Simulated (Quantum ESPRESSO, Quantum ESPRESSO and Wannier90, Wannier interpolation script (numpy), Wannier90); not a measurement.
**MnRh: anisotropy of the anomalous Hall effect**

The moments of MnRh are set along different axes. Does the Hall vector follow them, and does its size change?

Main program and level: Quantum ESPRESSO and Wannier90; PBE, plane waves, spinors with spin–orbit coupling; Wannier interpolation.

### 1. The starting structure

It takes space group P4/mmm (No. 123, tetragonal). Conventional cell: a = 2.779 Å, b = 2.779 Å, c = 3.560 Å, α = 90.00°, β = 90.00°, γ = 90.00°. Mn has 8 Rh at 2.65 Å and 4 Mn at 2.78 Å nearest. Nearest to Rh lie 8 Mn at 2.65 Å and 4 Rh at 2.78 Å. Farther neighbours are not listed.

The cell is taken from the Crystallography Open Database. 

### 2. SCF on spinors, Quantum ESPRESSO

Anomalous and spin Hall currents need spin–orbit coupling here, so the states are spinors from the start. The run fixes the density and the energy scale for the windows of the Wannier step. With the coupling on, the direction of the moments lowers the symmetry and decides which components may be finite.

Starting order: parallel moments, majority spin along (0.00, 0.00, 1.00).

Contents of scf.in:

```
&control
  calculation = 'scf', prefix = 'w', outdir = './tmp', pseudo_dir = './pseudo'
/
&system
  ibrav = 0, nat = 2, ntyp = 2
  ecutwfc = 82
  occupations = 'smearing', smearing = 'fd', degauss = 0.003675
  nbnd = 55
  noncolin = .true., lspinorb = .true.
  starting_magnetization(1) = 0.350, angle1(1) = 0.0000, angle2(1) = 0.0000
/
&electrons
  conv_thr = 1e-09, mixing_beta = 0.4, mixing_mode = 'plain', electron_maxstep = 100
/
CELL_PARAMETERS angstrom
 2.77892965 0.00000000 0.00000000
 0.00000000 2.77892965 0.00000000
 0.00000000 0.00000000 3.56000000
ATOMIC_SPECIES
 Mn 1.0 Mn.upf
 Rh 1.0 Rh.upf
ATOMIC_POSITIONS crystal
 Mn 0.00000000 0.00000000 0.00000000
 Rh 0.50000000 0.50000000 0.50000000
K_POINTS automatic
 8 8 6 0 0 0
```

Started as:

```bash
$ OMP_NUM_THREADS=1 mpirun -n 4 pw.x -nk 4 -in scf.in > scf.out
```

The program printed:

```text
[excerpt: banner, timings and solver notes left out]
Program PWSCF v.7.5 starts
     bravais-lattice index     =            0
     lattice parameter (alat)  =       5.2514  a.u.
     unit-cell volume          =     185.5247 (a.u.)^3
     number of atoms/cell      =            2
     number of atomic types    =            2
     number of electrons       =        32.00
     number of Kohn-Sham states=           55
[...]
Called by *egterg:
     Called by h_psi:
                                        0.00s GPU  (     693 calls)
     General routines
     Parallel routines
=------------------------------------------------------------------------------=
   JOB DONE.
=------------------------------------------------------------------------------=
=------------------------------------------------------------------------------=
   JOB DONE.
=------------------------------------------------------------------------------=
[key lines of the parts left out:]
total magnetization       =     0.00    -0.00     3.60 Bohr mag/cell
!    total energy              =    -452.38600026 Ry
the Fermi energy is    19.1381 ev
convergence has been achieved in  13 iterations
```

Wall time 39 s (4 MPI ranks of Intel Xeon 6975P-C (Granite Rapids), shared host).

Read from the output:

```
Fermi energy           : 19.14 eV
magnetization          : 0, 0, 3.6 μB
absolute magnetization : 3.73 μB
```

The run ends ferromagnetic, in the typed pattern.

### 3. Non-self-consistent run

This interface needs every point of a uniform mesh, without symmetry, and many empty states for the outer window.

Contents of nscf.in:

```
&control
  calculation = 'nscf', prefix = 'w', outdir = './tmp', pseudo_dir = './pseudo', verbosity = 'low'
/
&system
  ibrav = 0, nat = 2, ntyp = 2
  ecutwfc = 82
  occupations = 'smearing', smearing = 'fd', degauss = 0.003675
  nbnd = 90
  noncolin = .true., lspinorb = .true.
  starting_magnetization(1) = 0.350, angle1(1) = 0.0000, angle2(1) = 0.0000
  nosym = .true., noinv = .true.
/
&electrons
  conv_thr = 1e-09, mixing_beta = 0.4, mixing_mode = 'plain', electron_maxstep = 100, diago_full_acc = .true.
/
CELL_PARAMETERS angstrom
 2.77892965 0.00000000 0.00000000
 0.00000000 2.77892965 0.00000000
 0.00000000 0.00000000 3.56000000
ATOMIC_SPECIES
 Mn 1.0 Mn.upf
 Rh 1.0 Rh.upf
ATOMIC_POSITIONS crystal
 Mn 0.00000000 0.00000000 0.00000000
 Rh 0.50000000 0.50000000 0.50000000
K_POINTS crystal
100
 0.0000000000 0.0000000000 0.0000000000 0.01000000
 0.0000000000 0.0000000000 0.2500000000 0.01000000
 0.0000000000 0.0000000000 0.5000000000 0.01000000
 ... (the rest of the uniform mesh)
```

Started as:

```bash
$ OMP_NUM_THREADS=1 mpirun -n 4 pw.x -nk 4 -in nscf.in > nscf.out
```

The program printed:

```text
[excerpt: banner, timings and solver notes left out]
[banner, memory and clock lines left out]
     bravais-lattice index     =            0
     lattice parameter (alat)  =       5.2514  a.u.
     unit-cell volume          =     185.5247 (a.u.)^3
     number of atoms/cell      =            2
     number of atomic types    =            2
     number of electrons       =        32.00
     number of Kohn-Sham states=           90
     kinetic-energy cutoff     =      82.0000  Ry
     charge density cutoff     =     328.0000  Ry
[...]
new r_m :   0.3936 (alat units)  2.0668 (a.u.) for type    2
     The potential is recalculated from file :
     ./tmp/w.save/charge-density
     Starting wfcs are   40 randomized atomic wfcs +   50 random wfcs
     Band Structure Calculation
     End of band structure calculation
     Number of k-points >= 100: set verbosity='high' to print the bands.
     the Fermi energy is    19.1431 ev
     (compare with:    19.1381 eV, computed in scf)
     XML data file, pseudopotentials, collected wavefunctions
                                        0.00s GPU  (     891 calls)
                                        0.00s GPU  (     891 calls)
```

Elapsed: 71 s, on 4 MPI ranks; 4.7 min of CPU time.

### 4. The interface to Wannier90

Overlaps between neighbouring points give spreads and the position operator; the spin matrices serve the spin current.

Contents of pw2wan.in:

```
&inputpp
  outdir = './tmp', prefix = 'w', seedname = 'w'
  write_mmn = .true., write_amn = .true., write_spn = .true., spn_formatted = .true.
/
```

Started as:

```bash
$ OMP_NUM_THREADS=1 mpirun -n 4 pw2wannier90.x -in pw2wan.in > pw2wannier90.out
```

The program printed:

```text
[excerpt: banner, timings and solver notes left out]
[banner, memory and clock lines left out]
     Reading nscf_save data
     ./tmp/w.save/
     IMPORTANT: XC functional enforced from input :
     Exchange-correlation= PBE
                           (   1   4   3   4   0   0   0)
     Any further DFT definition will be discarded
     Please, verify this is what you really want
     Reading collected, re-writing distributed wavefunctions
      Spin CASE ( non-collinear )
  Wannier mode is: standalone
  -----------------
  *** Reading nnkp
  -----------------
[...]
0.000000    0.000000    0.000000  1  1  1    1.000000
[... cut ...]
  *** Compute  A projections
  Number of local k points =      100
  AMN calculated
  ---------------
  *** Compute  M
  ---------------
  Number of local k points =      100
  MMN calculated
  ------------------
  *** Compute  Spin
  ------------------
  Number of local k points =      100
  SPIN calculated
  *** Orbital terms are not computed
  *** SHC terms are not computed
  ----------------
  *** Write bands
  ----------------
  *** Plot info is not printed
  *** Parity info is not printed
  ------------
  *** Stop pp
  ------------
     Internal routines:
     Internal routines:
```

The job ended after 18 s (4 MPI ranks).

### 5. Wannier90

Wannier90 first disentangles the subspace, then fixes the gauge.

Contents of w.win:

```
num_wann = 36
num_bands = 74
exclude_bands = 1-16
dis_win_max = 65.84
dis_froz_max = 22.14
dis_num_iter = 200
dis_conv_tol = 1e-7
dis_mix_ratio = 0.8
num_iter = 200
conv_tol = 1e-6
conv_window = 4
num_print_cycles = 50
guiding_centres = true
spinors = true
spn_formatted = true
write_u_matrices = true
begin projections
f=0.000000,0.000000,0.000000:s;p;d
f=0.500000,0.500000,0.500000:s;p;d
end projections
begin unit_cell_cart
ang
 2.77892965 0.00000000 0.00000000
 0.00000000 2.77892965 0.00000000
 0.00000000 0.00000000 3.56000000
end unit_cell_cart
begin atoms_frac
Mn 0.00000000 0.00000000 0.00000000
Rh 0.50000000 0.50000000 0.50000000
end atoms_frac
mp_grid = 5 5 4
begin kpoints
 0.0000000000 0.0000000000 0.0000000000
 0.0000000000 0.0000000000 0.2500000000
 0.0000000000 0.0000000000 0.5000000000
 ... (the rest of the uniform mesh)
end kpoints
```

Started as:

```bash
$ OMP_NUM_THREADS=1 mpirun -n 4 wannier90.x w > wannier90.out
```

The program printed:

```text
[excerpt: banners, tables of k-points and intermediate centres left out]
                                    SYSTEM
                                    ------
                              Lattice Vectors (Ang)
                    a_1     2.778930   0.000000   0.000000
                    a_2     0.000000   2.778930   0.000000
                    a_3     0.000000   0.000000   3.560000
                   Unit Cell Volume:      27.49192  (Ang^3)
                        Reciprocal-Space Vectors (Ang^-1)
                    b_1     2.261009   0.000000   0.000000
[...]
|    Tag                                                Ncalls              |
 |---------------------------------------------------------------------------|
 |kmesh: get                                        :         1              |
 |overlap: read                                     :         1              |
 |dis: main                                         :         1              |
 |wann: main                                        :         1              |
 |plot: main                                        :         1              |
 *---------------------------------------------------------------------------*
 All done: wannier90 exiting
```

Read from the output:

```
gauge-invariant spread : 23.91 Å²
diagonal spread        : 0.003948 Å²
off-diagonal spread    : 5.790 Å²
total spread           : 29.71 Å²
```

Interpolated by postw90 (geninterp) along a path through the zone, the model misses the run's bands near the Fermi energy by 16 meV r.m.s. (115 meV at most).

### 6. Sums over the zone

The Berry curvature peaks sharply where spin–orbit coupling splits states near the Fermi energy, so the sum is repeated on finer meshes, and a temperature smooths the occupation step.

A script takes Wannier90's subspace and gauge as they are, with no iterations of its own, and reads the exact spin matrices. Pairs of states closer than 0.02 eV are damped in the spin and orbital sums (the key broadening serves the optics alone). Meshes are rounded to multiples of the Wannier mesh, and the results are averaged over the point group, which imposes its zeros and equalities. Vectors are given as (σ_yz, σ_zx, σ_xy). The axis is that of the majority spin, which the programs print as a positive magnetization (up less down electrons); the magnetic moment of electrons points against their spin, so papers that count along it give the other sign.

Contents of berry.in:

```
seed = w
model = wannier90
reduce_mesh = true
fermi_energy = 19.13813
temperature = 300
threads = 4
electrons = 16
moments = 0.000 0.000 3.372  0.000 0.000 0.147
meshes = 35 35 28  75 75 60  110 110 88
outer_window = 10.92 65.84
frozen_window = 10.92 22.14
broadening = 0.2
plane = -0.0 -0.5 -0.5  0 1 0  0 0 1
plane_points = 61
node_window = 0.2
node_mesh = 14
```

Started as:

```bash
$ python berry.py berry.in
```

The program printed:

```text
Wannier interpolation of Berry-phase quantities

 bands 74, functions 36, k-points 100 (5 5 4), neighbours 6
 states in the outer window: 69 to 73; frozen: 20 to 24
 subspace: Omega_I = 23.9111 A^2 [...]; least singular value of the projections 1.65e-01; [...]; share on the trial orbitals 0.9918
 total spread 29.7055 A^2
   n      centre (A)                     spread (A^2)
   1   -0.0059   -0.6013    0.0029     0.8264
   2   -0.0166    0.6347   -0.0015     0.8677
   3   -0.0037   -0.0018   -0.6019     0.8568
   4   -0.0006    0.0012    0.6471     0.9043
   5    0.6040   -0.0007   -0.0025     0.8282
   6    0.6372    0.0134    0.0003     0.8691
[...]
sums are averaged over 16 operations of the point group (8 with time reversal)
 Fermi level of the model for 16 electrons at 300 K: 19.1478 eV (+10 meV from the typed one)
 model ready after 16 s

 anomalous Hall conductivity at the Fermi level (S/cm)
   mesh            T = 0: yz          zx          xy    |  T: yz          zx          xy       seconds   points summed
   35   35   28          0.0         0.0     -1021.9  |         0.0         0.0     -1207.8      22.8     34300
   75   75   60          0.0         0.0     -1317.1  |         0.0         0.0     -1181.7      19.1     28800
  110  110   88          0.0         0.0     -1286.5  |         0.0         0.0     -1205.2      60.7     93600
 mesh 35 35 28: spin Hall z:xy x:yz y:zx     513.5    2218.3      39.0; orbital    1773.2    2261.2    2139.9; Nernst   0.000   0.000   2.624
 mesh 75 75 60: spin Hall z:xy x:yz y:zx     522.9    2196.9      18.3; orbital    1740.1    2169.1    2043.8; Nernst   0.000   0.000   2.658
 mesh 110 110 88: spin Hall z:xy x:yz y:zx     515.7    2181.1      13.4; orbital    1790.5    2193.4    2130.3; Nernst   0.000   0.000   2.067
 largest part removed by the averaging on the shifted mesh 35 35 28 (noise of model and mesh): ahc 10, shc 82, ohc 60

 at the Fermi level, T = 300 K: states below 16.000, density of states 2.505 /eV a cell
 anomalous Nernst conductivity yz zx xy (A/(m K)):     0.000     0.000     2.067
 plasma energies xx yy zz (eV):    5.973    5.973    6.787
 spin moment of the model (muB):    0.000    0.000    3.554
 orbital moment about the atoms (muB):   0.0000   0.0000   0.0244
 spin Hall conductivity ((hbar/e) S/cm); rows current, columns field
   x         0.0        0.0        0.0
             0.0        0.0     2181.1
             0.0      -13.4        0.0
   y         0.0        0.0    -2181.1
             0.0        0.0        0.0
            13.4        0.0        0.0
   z         0.0      515.7        0.0
          -515.7        0.0        0.0
             0.0        0.0        0.0
 orbital (atom-centred) Hall conductivity ((hbar/e) S/cm); rows current, columns field
   x         0.0        0.0        0.0
             0.0        0.0     2193.4
             0.0    -2130.3        0.0
   y         0.0        0.0    -2193.4
             0.0        0.0        0.0
          2130.3        0.0        0.0
   z         0.0     1790.5        0.0
         -1790.5        0.0        0.0
             0.0        0.0        0.0
[...]
curvature map on 61 x 61 points: largest |Omega| x y z (A^2)        6.3    14461.6     4614.2

 touching points of neighbouring bands within 0.2 eV: 40 found (8 s; the search isn't exhaustive)
    k (fractional)              lower band  E-EF (eV)  Chern number
   0.0001   0.0000  -0.2804       17      -0.031 line or unresolved
  -0.0001   0.0000  -0.4081       19      -0.183       +1
  -0.4190  -0.4187  -0.1186       13      -0.143       -1
   0.4398  -0.4062   0.0000       12      -0.048 line or unresolved
  -0.4148   0.4386  -0.0001       12       0.038 line or unresolved
  -0.0003   0.0956   0.3175       17       0.053 line or unresolved
   0.0959  -0.0010   0.3200       17       0.049 line or unresolved
  -0.3748  -0.3741   0.3858       16       0.034 line or unresolved
   0.0000   0.0000   0.3689       19      -0.143       -1
   0.0000   0.0001   0.2804       17      -0.031 line or unresolved
  -0.4999  -0.4958   0.0800       11       0.008       +1
   0.0046   0.0054  -0.3739       18      -0.190 line or unresolved
  -0.4994  -0.1697  -0.4965       16       0.143 line or unresolved
  -0.0645   0.0210   0.0001       15       0.102 line or unresolved
   0.0227  -0.0637  -0.0001       15       0.102 line or unresolved
   0.0003   0.4422  -0.4627       15       0.108       +1
   0.4423   0.0002  -0.4622       15       0.109       +1
  -0.0736   0.4427  -0.4922       16       0.070 line or unresolved
   0.0005   0.0610   0.3908       18      -0.188       -1
   0.0626   0.0002   0.3920       18      -0.184       -1
   0.4414  -0.0433   0.4954       16       0.099 line or unresolved
  -0.0001   0.0529  -0.3753       19      -0.102       -1
   0.0500   0.0001  -0.3729       19      -0.102       -1
  -0.3733   0.3745  -0.3864       16       0.028 line or unresolved
  -0.0606  -0.0004   0.3907       18      -0.189       -1
  -0.4924   0.1690   0.4970       16       0.140 line or unresolved
   0.3764  -0.3752  -0.3844       16       0.046 line or unresolved
   0.3734   0.3729  -0.3872       16       0.021 line or unresolved
  -0.4250  -0.4251   0.0475       12      -0.001 line or unresolved
  -0.2655   0.0019  -0.5000       17       0.035 line or unresolved
   0.0000  -0.2670   0.4998       17       0.039 line or unresolved
   0.0965   0.2387   0.3591       17      -0.112 line or unresolved
   0.0071   0.0696   0.0000       15       0.096 line or unresolved
   0.0693   0.0087   0.0000       15       0.096 line or unresolved
   0.2370   0.0976   0.3576       17      -0.117 line or unresolved
   0.0975  -0.2380  -0.3576       17      -0.115 line or unresolved
  -0.2384   0.0967  -0.3588       17      -0.113 line or unresolved
   0.0000   0.0000  -0.1209       15       0.150       +1
   0.3727   0.3741   0.3869       16       0.023 line or unresolved
  -0.3755  -0.3752  -0.3848       16       0.042 line or unresolved

 done after 130 s
```

Elapsed: 2.2 min, on 4 threads; peak memory 0.49 GiB; 7.4 min of CPU time.

The model follows the run's bands within 1.5 eV of the Fermi energy to 16 meV r.m.s. and 115 meV at worst, inside the 50 and 400 meV that were set as limits.

On the meshes from coarse to fine the Hall conductivity along the spin axis at 300 K reads -1208, -1182 and -1205 S/cm. The last step changes it by about 2 %, so at the Fermi energy the sum has settled for this model.

On the meshes from coarse to fine the spin Hall component z:xy at 300 K reads 514, 523 and 516 (hbar/e) S/cm. The last step changes it by about 1 %, so at the Fermi energy the sum has settled for this model.

T = 300 K, mesh [110, 110, 88]. Table of anomalous Hall conductivity, xy by shift of the Fermi energy, zero at the neutral filling:

shift of the Fermi energy (eV), anomalous Hall conductivity, xy (S/cm) and a bar from the least value:
```
    -1.50       1194 ############################
    -1.40       1417 ##############################
    -1.30       1027 ##########################
    -1.20        459 ####################
    -1.10        159 ################
    -1.00       -275 ############
    -0.90       -407 ##########
    -0.80       -477 ##########
    -0.65       -930 #####
    -0.55      -1264 #
    -0.45      -1134 ##
    -0.35      -1222 #
    -0.25      -1210 ##
    -0.15      -1088 ###
    -0.05      -1082 ###
     0.00      -1205 ##
     0.05      -1347 
     0.15      -1359 
     0.25      -1033 ####
     0.35       -931 #####
     0.45       -559 #########
     0.55       -476 ##########
     0.65       -549 #########
     0.80       -685 #######
     0.90       -591 ########
     1.00       -432 ##########
     1.10       -365 ###########
     1.20       -278 ############
     1.30       -142 #############
     1.40       -113 #############
     1.50       -158 #############
```

T = 300 K, mesh [110, 110, 88]. The spin Hall conductivity, z:xy by shift of the Fermi energy, zero at the neutral filling:

```csv
shift of the Fermi energy (eV),"spin Hall conductivity, z:xy ((hbar/e) S/cm)"
-1.50,18.6
-1.40,-0.3
-1.30,-131
-1.20,-32
-1.10,-49.4
-1.00,-200
-0.90,-204
-0.80,-116
-0.65,343
-0.55,499
-0.45,492
-0.35,455
-0.25,402
-0.15,403
-0.05,476
0.00,516
0.05,545
0.15,537
0.25,437
0.35,384
0.45,336
0.55,220
0.65,172
0.80,149
0.90,201
1.00,154
1.10,128
1.20,124
1.30,131
1.40,210
1.50,251
```

### 7. Self-consistent run, Quantum ESPRESSO

The moments are set along another axis, and the chain is run anew.

Starting order: parallel moments, majority spin along (1.00, 0.00, 0.00).

scf.in: that of step 2 with these lines changed.

```diff
@@ -9,3 +9,3 @@
   noncolin = .true., lspinorb = .true.
-  starting_magnetization(1) = 0.350, angle1(1) = 0.0000, angle2(1) = 0.0000
+  starting_magnetization(1) = 0.350, angle1(1) = 90.0000, angle2(1) = 0.0000
 /
```

Started as:

```bash
$ OMP_NUM_THREADS=1 mpirun -n 4 pw.x -nk 4 -in scf.in > scf.out
```

The program printed:

```text
[excerpt: banner, timings and solver notes left out]
[banner, memory and clock lines left out]
     bravais-lattice index     =            0
     lattice parameter (alat)  =       5.2514  a.u.
     unit-cell volume          =     185.5247 (a.u.)^3
     number of atoms/cell      =            2
     number of atomic types    =            2
     number of electrons       =        32.00
[...]
xc contribution           =     -74.52040965 Ry
     ewald contribution        =    -327.32458585 Ry
     total magnetization       =     3.59     0.00    -0.00 Bohr mag/cell
     absolute magnetization    =     3.73 Bohr mag/cell
     convergence has been achieved in  14 iterations
     XML data file, charge density, pseudopotentials, collected wavefunctions
                                        0.00s GPU  (    1227 calls)
                                        0.00s GPU  (    1227 calls)
[key lines of the parts left out:]
!    total energy              =    -452.38600869 Ry
the Fermi energy is    19.1390 ev
```

Elapsed: 69 s, on 4 MPI ranks.

Numbers from this step:

| Property | Result |
| --- | --- |
| Fermi energy | 19.14 eV |
| magnetization | 3.59, 0, 0 μB |
| absolute magnetization | 3.73 μB |

The run ends ferromagnetic, in the typed pattern.

(Part 1 of 2 ends here.)

[Logs and program files are shortened in this print: banners, set-up blocks, solver, clock and traceback lines can be left out without a mark of their own.]

[Logs are printed without paths, hosts, clocks, repeated set-up lines and the standing remarks that a program may print on its own settings, such as how far it seeks lower states.]

[Hosts, paths, dates, database ids (printed as entryN), source tags and the programs' standing remarks are cut or masked in the printed files.]

[Where a cell is said to come from a database of computed structures, the database is the Materials Project.]

[Lattice constants of own cells that a recipe calls measured were typed without a cited source.]
